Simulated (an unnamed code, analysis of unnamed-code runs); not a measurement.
## Al2ZnS4 (Fd-3m):V_S, thermodynamic levels from a 56-atom cell

Charge states of V_S in Al2ZnS4 (Fd-3m), set against the band edges. Model: a cell of 56 host atoms with 1 S taken out.

Main program and level: unnamed code; place-levels on PBEsol runs: charge-transition levels and formation energies with image-charge correction and potential alignment at the atomic sites; PAW set soft_1.

This is a report of a sequence of runs, with most program output left out.

### 1. Set-up

The cell holds 55 atoms: 16 Al, 8 Zn and 31 S. Its edges and angles: a = 9.974 Å, b = 9.974 Å, c = 9.974 Å, α = 90.0°, β = 90.0°, γ = 90.0°. It derives from Al2ZnS4 (space group Fd-3m). Nearest the centre at fractional (0.384, 0.616, 0.616): Zn18 at 2.32 Å, Al1 at 2.41 Å, Al12 at 2.41 Å, Al6 at 2.41 Å, S32 at 3.27 Å, S55 at 3.27 Å, S50 at 3.27 Å, S40 at 3.53 Å.

Screening for the image-charge correction: ε∞ = 6.54, ε0 = 11.03, from a response run on this crystal (DFPT, PBEsol) at that run's own cell.

The cell's shortest repeat is 10.0 Å.

### 2. What was run first

A transition level is the Fermi level at which two charge states cost the same, so each charge needs its own total energy, at its own relaxed structure.

Random displacements of about 0.05 Å break the site symmetry at the start, so that the relaxation can reach a distorted minimum if there is one. Forces are taken at the zone centre alone. The cell holds 1 electron fewer than the neutral one, with a uniform background that keeps it neutral on the whole. The electron count is odd, so at least one spin is unpaired; this run locks the moment at 1 μB.

The sampling was tested on the host first: at the k-points planned (1x1x1 Gamma-centred) its energy lies 0.037 eV an atom from the dense-mesh value, so the final energies take a denser sampling.

One state's input; the others differ in charge, spin, start and seed, and in occupations where the table says so.

File qp1_M1.relax_smeared/input.yaml:

```yaml
crystal:
  lattice:
    - [9.97351626, 0.0, 0.0]
    - [0.0, 9.97351626, 0.0]
    - [0.0, 0.0, 9.97351626]
  atoms:
    - { symbol: Al, position: [0.375, 0.375, 0.625] }
    - { symbol: Al, position: [0.375, 0.875, 0.125] }
    - { symbol: Al, position: [0.875, 0.375, 0.125] }
[... 3 atom lines left out ...]
    - { symbol: Al, position: [0.875, 0.125, 0.375] }
[... 5 atom lines left out ...]
    - { symbol: Al, position: [0.125, 0.375, 0.875] }
[... 2 atom lines left out ...]
    - { symbol: Al, position: [0.625, 0.875, 0.875] }
[... 2 atom lines left out ...]
    - { symbol: Zn, position: [0.75, 0.25, 0.75] }
[... 3 atom lines left out ...]
    - { symbol: Zn, position: [0.5, 0.0, 0.5] }
    - { symbol: Zn, position: [0.5, 0.5, 0.0] }
    - { symbol: S, position: [0.38407402, 0.11592598, 0.11592598] }
[... 3 atom lines left out ...]
    - { symbol: S, position: [0.36592598, 0.36592598, 0.86592598] }
    - { symbol: S, position: [0.36592598, 0.86592598, 0.36592598] }
[... 2 atom lines left out ...]
    - { symbol: S, position: [0.38407402, 0.38407402, 0.38407402] }
    - { symbol: S, position: [0.38407402, 0.88407402, 0.88407402] }
[... 6 atom lines left out ...]
    - { symbol: S, position: [0.13407402, 0.36592598, 0.63407402] }
[... 2 atom lines left out ...]
    - { symbol: S, position: [0.63407402, 0.86592598, 0.63407402] }
[... 1 atom line left out ...]
    - { symbol: S, position: [0.13407402, 0.63407402, 0.36592598] }
[... 1 atom line left out ...]
    - { symbol: S, position: [0.63407402, 0.63407402, 0.86592598] }
[... 1 atom line left out ...]
    - { symbol: S, position: [0.11592598, 0.88407402, 0.61592598] }
    - { symbol: S, position: [0.61592598, 0.38407402, 0.61592598] }
[... 2 atom lines left out ...]
    - { symbol: S, position: [0.11592598, 0.61592598, 0.88407402] }
[... 1 atom line left out ...]
    - { symbol: S, position: [0.61592598, 0.61592598, 0.38407402] }
  supercell: [1, 1, 1]
  defects: [{ vacancy: 25 }]
total_charge: 1
basis:
  ecutwfc: 420
  xc_grid: 2
hamiltonian:
  xc: pbesol
  pseudopotentials: { kind: paw, paw: { folder: soft_1 }, xc_functional: pbe }
kpoints:
  mp_grid: { grid: [1, 1, 1] }
magnetization:
  spin_polarized: true
  initial_magnetization: 1
  spin_locking: { lock_magnetization: hard }
scf:
  occupations: { method: fermi_dirac, width: 0.01 }
  max_iter: 80
output:
  forces: true
  charged_corrections: { epsilon: 6.54, static_epsilon: 11.03 }
relax:
  f_tol: 0.01
  max_steps: 80
  random_displacement: { amplitude: 0.05, seed: 3479 }
checkpoint:
  write: "../qp1_M1.relax_smeared.run"
  compress: false
  write_wavefunctions: true
  write_every: 100000
```

Launch:

```console
> dft run input.yaml --threads 4 --pin off --max-ram 11304MiB --backend cpu --events-out ev --progress --plain --runs-dir out
```

Defect states can disperse in a cell of this size, so the energy is taken again at a 2×2×2 shifted mesh, on the relaxed structure.

The run of this state that the levels use, under PBEsol:

File qp1_M1.point/input.yaml:

```yaml
crystal:
  checkpoint: "../qp1_M1.relax_smeared.run"
  host: checkpoint
total_charge: 1
basis:
  ecutwfc: 420
  xc_grid: 2
hamiltonian:
  xc: pbesol
  pseudopotentials: { kind: paw, paw: { folder: soft_1 }, xc_functional: pbe }
kpoints:
  mp_grid: { grid: [2, 2, 2], shift: [0.5, 0.5, 0.5] }
magnetization:
  spin_polarized: true
  initial_magnetization: 1
  spin_locking: { lock_magnetization: hard }
scf:
  occupations: { method: fermi_dirac, width: 0.01 }
  max_iter: 80
output:
  forces: true
  eigenvalues: true
  charged_corrections:
    epsilon: 6.54
    static_epsilon: 11.03
    defect_position: [0.384074, 0.615926, 0.615926]
  eigenstates: { localisation: true }
  populations: true
  efg: {}
checkpoint:
  read: "../qp1_M1.relax_smeared.run"
  write: "../qp1_M1.point.run"
  compress: false
  write_wavefunctions: false
  write_every: 100000
```

Relaxations under PBEsol at the zone centre alone; times on 4 threads of Arm Neoverse V2, shared host:

```tsv
charge	moment (μB)	occupations	outcome	steps	largest displacement against the far atoms (Å)	time
0	0	fermi-dirac	converged	9	0.97	45 s
+1	1	fermi-dirac	converged	5	0.21	52 s
+2	0	fermi-dirac	converged	7	0.67	38 s
```

Single points under PBEsol at a 2×2×2 shifted mesh; times on 4 threads of Arm Neoverse V2, shared host:

```tsv
charge	moment (μB)	occupations	outcome	time
0	0	fermi-dirac	converged	91 s
+1	1	fermi-dirac	converged	2.9 min
+2	0	fermi-dirac	converged	62 s
```

Distances (Å) from the ideal centre to the nearest atoms after relaxation with PBEsol:

```tsv
charge	moment (μB)	1.	2.	3.	4.	5.	6.
0	0	Zn 1.36	Al 2.47	Al 2.48	Al 2.48	S 3.16	S 3.16
+1	1	Zn 2.42	Al 2.59	Al 2.60	Al 2.60	S 3.18	S 3.18
+2	0	Al 2.72	Al 2.72	Al 2.73	Zn 3.00	S 3.18	S 3.19
```

### 3. place-levels, PBEsol

A charged cell interacts with its images and the background, and its potential has another zero than the host's. place-levels removes the first by a point-charge model, screened by the static dielectric constant since the ions have relaxed around the charge, and the second by comparing potentials at atoms far from the defect.

The host is a run of the defect-free crystal in the same cutoffs, grids and k-points, so that basis and sampling errors cancel in part in the differences. Its band edges come from a run of the primitive cell that searches the zone for them. Chemical potentials are energies per atom of S (S12 rings, Pnnm, not the stable S8 form), run with the same functional and cutoff.

File levels.point.yaml:

```yaml
host:
  run: host.point.run
  levels_from: { run: edges.point.run }
states: [q0.point.run, qp1_M1.point.run, qp2.point.run]
geometry_from:
  q0.point.run: q0.relax_smeared.run
  qp1_M1.point.run: qp1_M1.relax_smeared.run
  qp2.point.run: qp2.relax_smeared.run
  host.point.run: host.relax.run
chemical_potentials:
  S:
    energy: -884.879195
    dataset: "<sha256 of the dataset>"
epsilon: 6.54
static_epsilon: 11.03
vertical:
  - { from: qp1_M1.point.run, to: qp1_M1.point_neutral.run }
  - { from: qp2.point.run, to: qp2.point_neutral.run }
```

Launch:

```console
> dft place-levels levels.point.yaml -- --threads 4 --pin off --max-ram 11304MiB
```

Elapsed: 0.33 s, on 4 threads of Arm Neoverse V2, shared host.

Levels between the charges placed, in eV above the valence top:

```tsv
	gap (eV)	(+2/+1)	(+1/0)
PBEsol	2.37	1.65	1.20
```

Corrections by state:

```tsv
charge	moment (μB)	image terms and alignment (eV)	band filling (eV)	ε used	over the lowest of its charge, as the program ranks them, band filling apart (eV)
+2	0.0	0.223	-	11.03	0.000
+1	1.0	-0.060	-	11.03	0.000
0	0.0	0.036	-	-	0.000
```

The charged structures listed were also run neutral, and place-levels reads from each pair, by the potential or the spins, how wide the charge is by which they differ; that can be the carrier of either run.

```tsv
charge	rms radius (Å)	spread where it is widest against the cell (Å)	wide from (Å)	reading
+2	4.4	2.53	1.73	wide
+1	3.4	1.98	1.73	wide
```

The neutral runs of these pairs need not share the spin of the lowest neutral state, and very wide values only mean spread over the cell.

From the program's caveats on the states, each cut to its opening words:

- charge +2: it parts from the run at its places by a charge that spreads by about 2.5 Å along one vector (1.7 Å or more is wide), by its potential at epsilon 6.54, taken [...]
- charge +2: its displacements don't fall off away from the defect: farther atoms stand 0.017 Å off the host's places
- charge +1 (1 μB): it parts from the run at its places by a charge that spreads by about 2 Å along one vector (1.7 Å or more is wide), by its potential at epsilon 6.54, taken for [...]

Chemical potentials of the elements' reference phases, run alike. Formation energies (elemental references), with the Fermi level at the valence top and at the conduction bottom (gap 2.37 eV):

```tsv
charge	at valence top (eV)	at conduction bottom (eV)	correction included (eV)
+2	0.91	5.66	0.22
+1	2.56	4.93	-0.06
0	3.76	3.76	0.04
```

```csv
Fermi level (eV),lowest formation energy (eV)
0.00,0.91
0.22,1.35
0.43,1.78
0.65,2.21
0.86,2.64
1.08,3.07
1.30,3.51
1.51,3.76
1.73,3.76
1.94,3.76
2.16,3.76
2.37,3.76
```

### 4. The same at the relaxations' own k-points

The relaxations' own energies give the levels at their sampling, for comparison.

File levels.relax_mesh.yaml:

```yaml
host:
  run: host.relax.run
  levels_from: { run: edges.relax.run }
states: [q0.relax_smeared.run, qp1_M1.relax_smeared.run, qp2.relax_smeared.run]
chemical_potentials:
  S:
    energy: -884.879195
    dataset: "<sha256 of the dataset>"
```

Launch:

```console
> dft place-levels levels.relax_mesh.yaml -- --threads 4 --pin off --max-ram 11304MiB
```

It took 0.13 s on 4 threads.

Levels between neighbouring charges, in eV above the valence top:

```tsv
	gap (eV)	(+2/+1)	(+1/0)
the zone centre alone	2.37	1.34	1.05
a 2×2×2 shifted mesh	2.37	1.65	1.20
```

Going from the zone centre alone to a 2×2×2 shifted mesh moves the levels that carry no band-filling term by up to 0.30 eV and formation energies against the elements by up to 0.69 eV.

### 5. A changed set-up

The levels are placed again with one choice changed, to see how much they rest on it.

levels.try0.yaml is levels.point.yaml with these lines changed:

```diff
-epsilon: 6.54
-static_epsilon: 11.03
+epsilon: 1.0001
+static_epsilon: 1.0001
```

Launch:

```console
> dft place-levels levels.try0.yaml -- --threads 4 --pin off --max-ram 11304MiB
```

It took 0.34 s on 4 threads of Arm Neoverse V2, shared host.

The change: no screening of the image charge.

Levels in eV above the valence top; the changed ones are not the defect's:

```tsv
	gap (eV)	(+2/+1)	(+1/0)
changed	2.37	-0.35	0.00
as set up	2.37	1.65	1.20
```

The largest shift is 2.00 eV, band-filling terms included.

### 6. What came out

| Quantity | Value |
| --- | --- |
| gap of the host | 2.37 eV (PBEsol) |
| level (plus 2/plus 1) | 1.65 eV above the valence top, not a change between lowest states |
| level (plus 1/0) | 1.20 eV above the valence top, not a change between lowest states |
| level (plus 2/0) | 1.42 eV above the valence top |
| lowest of the charges placed, just above the valence top (0.02 eV) | +2 |
| lowest of the charges placed, just below the conduction bottom (0.02 eV) | 0 |
| lowest formation energy at mid-gap of the charges run, elemental references | 3.29 eV |

In words: Of the charges placed (0, +1 and +2), the lowest changes at 1.42 eV (+2/0) above the valence top, in a gap of 2.37 eV. (+2/0) passes over charge +1, which lies 0.22 eV above the two there; a lower structure or spin state of it, if missed, would change that. Charges above +2 and below 0 were not placed, so these runs say nothing of levels that involve them. States placed: +2 at 0 μB; +1 at 1 μB; 0 at 0 μB. Other spin states or structures, where not listed, weren't placed. Going from the zone centre alone to a 2×2×2 shifted mesh moves the levels that carry no band-filling term by up to 0.30 eV and formation energies against the elements by up to 0.69 eV. Keep in mind: PBEsol makes the gap too small and tends to spread out bound carriers; force components of up to 0.12 eV/Å remain in a run at the final settings.

[Logs are printed without paths, hosts, clocks, repeated set-up lines and the standing remarks that a program may print on its own settings, such as how far it seeks lower states.]

[Hosts, paths, dates, database ids (printed as entryN), source tags and the programs' standing remarks are cut or masked in the printed files.]

[Where a table of states has a column of steps, it counts the stored structures, which are thinned; the runs took as many ionic steps or more.]

[A defect's name tells the site on which it was built; relaxed atoms can leave that site.]

[For some hosts the program warned that the k-mesh of the response run may be too coarse for force constants and the static dielectric constant; such warnings are not shown here.]
